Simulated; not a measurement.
## Predicting a coupling of MnF2 from a short series in U

One exchange coupling of MnF2 was computed for several values of U. Fit a simple law to all rows but one, and predict the row left out.

Program: an electronic-structure code. Level of theory: PBEsol with U = 4 eV on Mn d; plane-wave spin-polarised DFT, collinear, default PAW files, exchange couplings from one run's states. Results are calculated unless marked as measured.

In doubt: warnings of the run leave room for a lower electronic state (in some of the runs), so energies may not be the lowest and differences between runs may mislead.

## 1. The structure

It takes space group P4_2/mnm (No. 136, tetragonal). Conventional cell: a = 4.874 Å, b = 4.874 Å, c = 3.311 Å, α = 90.00°, β = 90.00°, γ = 90.00°. Nearest to Mn lie 6 F at 2.10 to 2.13 Å. Nearest to F lie 3 Mn at 2.10 to 2.13 Å. Farther neighbours and most contacts between anions are not listed.

## 2. The reference run

The input, input.yaml:

```yaml
crystal:
  lattice:
    - [4.8738, 0.0, 0.0]
    - [0.0, 4.8738, 0.0]
    - [0.0, 0.0, 3.3107]
  atoms:
    - { symbol: Mn, position: [0.0, 0.0, 0.0], spin: 4.2 }
    - { symbol: Mn, position: [0.5, 0.5, 0.5], spin: -4.2 }
    - { symbol: F, position: [0.3053, 0.3053, 0.0] }
    - { symbol: F, position: [0.1947, 0.8053, 0.5] }
    - { symbol: F, position: [0.6947, 0.6947, 0.0] }
    - { symbol: F, position: [0.8053, 0.1947, 0.5] }
magnetization:
  spin_polarized: true
kpoints:
  mp_grid: { grid: [6, 6, 10] }
  band_path:
    path:
      - [0.0, 0.0, 0.0]
      - [0.5, 0.5, 0.0]
      - [0.5, 0.5, 0.0]
      - [0.5, -0.5, 0.0]
      - [0.0, 0.0, 0.0]
      - [0.0, 0.0, 0.5]
      - [0.5, -0.5, 0.5]
    npoints: 11
hamiltonian:
  xc: pbesol
  hubbard:
    sites: [{ species: Mn, l: d, u_eff: 4.0, starting_ns: occupation_matrices }]
scf:
  occupations: { method: fermi_dirac, width: 0.02 }
  lower_state_search: "off"
output:
  write_bands: true
  eigenstates:
    nscf_kmesh: { grid: [6, 6, 10] }
    top_band: c43
    exchange_couplings: { magnetic: [{ species: Mn }] }
checkpoint:
  read: ground.run
```

Command:

```
$ dft run input.yaml --threads 4 --pin off --max-ram 15360MiB --backend cpu --events-out ev --progress --plain --runs-dir out
```

Numbers of over 12 decimals in the logs are rounded to 6 here.

Log:

```text
[...]
k-point 0 ↑: bands = [... 25 lower, 3.1278, 3.5489, 4.6857, 5.1544, 8.6735, 10.8074, 11.3220, 11.3273, ... 7 higher]
  k-point 1 ↑: bands = [... 25 lower, 3.2636, 3.5246, 4.6791, 5.0447, 8.9450, 10.8667, 11.2973, 11.3061, ... 7 higher]
  k-point 2 ↑: bands = [... 25 lower, 3.4765, 3.4929, 4.6654, 4.8020, 9.6635, 11.0139, 11.2395, 11.2503, ... 7 higher]
  k-point 77 ↓: bands = [... 25 lower, 3.3054, 3.6264, 4.3868, 4.9524, 11.0941, 11.0950, 11.3426, 11.6568, ... 7 higher]
Occupation matrices written to <dir>
[key lines of the parts left out:]
SCF converged after 13 iterations
Magnetization: 0.0000 μB (29.0000 up, 29.0000 down)
Free energy (F): -10940.530864 eV
Fermi energy:    6.961651 eV
```

Wall time 3.5 min (4 threads of Arm Neoverse V2, shared host); peak memory 1.4 GiB; 14 min of CPU time.

The state is antiferromagnetic, the couplings are taken by the formula for constrained moments, and E = −Σ J_ij e_i·e_j over ordered pairs of unit vectors. The series follows the Mn–Mn pairs at 3.82 Å that are the strongest in this run. The other runs read the same saved state with another U_eff and converge it again.

## 3. The series

| U (eV) | J (meV) | mean-field temperature (K) | largest moment (μB) | cheapest rotation on the mesh | gap |
| --- | --- | --- | --- | --- | --- |
| 0 | -3.831 | 221 | 4.13 | not negative | open |
| 2.4 | ? | ? | ? | ? | ? |
| 4 | -1.498 | 99.8 | 4.21 | not negative | open |
| 5.6 | -1.095 | 78.1 | 4.23 | not negative | open |

The cheapest rotation is the lowest energy of a small turn of the moments; a negative one marks a state that is not the lowest by its couplings. Wanted: J at U = 2.4 eV.

## 4. The fit

As a first guess: antiferromagnetic exchange by virtual hops, direct or through an anion, goes as t²/(U + Δ) in its simplest form, with a hopping t and an offset Δ that U does not change. Then 1/|J| is a straight line in U: 1/|J| = a + b U.

| x = U | y = 1/\|J\| | x − x̄ | y − ȳ | fit |
| --- | --- | --- | --- | --- |
| 0 | 0.2610 | -3.20 | -0.353 | 0.2504 |
| 4 | 0.6676 | 0.800 | 0.0536 | 0.7048 |
| 5.6 | 0.9132 | 2.4 | 0.299 | 0.8866 |

With x̄ = 3.200 and ȳ = 0.6139, least squares gives b = Σ(x − x̄)(y − ȳ)/Σ(x − x̄)² = 0.1136 and a = ȳ − b x̄ = 0.2504. At x = 2.4 the line gives y = 0.5231, so J = -1.91 meV.

## 5. Outcome

```yaml
j_predicted_by_the_fit: -1.91 meV
j_of_the_withheld_run: -2.11 meV
mean_field_temperature_of_the_withheld_run: 132 K
largest_moment_of_the_withheld_run: 4.19 μB
its_cheapest_rotation_and_gap: not negative, open
```

**Reading.** The fit predicts -1.91 meV, and the withheld run gave -2.11 meV: a miss of 9.2 %. The line holds the rows used within 6 % of J. No offset Δ is read from this fit.

Caveats: Leaving out the upper third of the empty bands moves the rigid couplings by up to 4.9 % in these runs, a measure of how firm the rows are. Temperatures are mean-field values for classical spins, which lie above the model's own transition. Against total energies, these couplings put the other orders at 12 meV («antiferro q=(0,1/2,0) +−+−», self-consistent 8.9), 14 meV («antiferro q=(0,0,1/2) +−+−», self-consistent 9.5), 14 meV («antiferro q=(0,1/2,1/2) +−+−», self-consistent 9.6), 14 meV («antiferro q=(1/2,1/2,1/2) +−+−», self-consistent 9.8) and 24 meV («ferro ++», self-consistent 19) a magnetic atom above «antiferro +−» (free energies at a smearing of 0.02 eV; pairs out to 11.5 Å, the last 1 Å of which moves the sums by up to 0.0014 meV; q in fractions of the reciprocal vectors of the smallest cell). The cell is a database entry; whether it is the phase that this substance takes at low temperature was not checked, so the results belong to this structure alone. The program's own search for lower states was off in the run that this rests on.

[Logs and program files are shortened in this print: banners, set-up blocks, solver, clock and traceback lines can be left out without a mark of their own.]

[Logs are printed without paths, hosts, clocks, repeated set-up lines and the standing remarks that a program may print on its own settings, such as how far it seeks lower states.]

[Hosts, paths, dates, database ids (printed as entryN), source tags and the programs' standing remarks are cut or masked in the printed files.]

[Where a cell is said to come from a database of computed structures, the database is the Materials Project.]
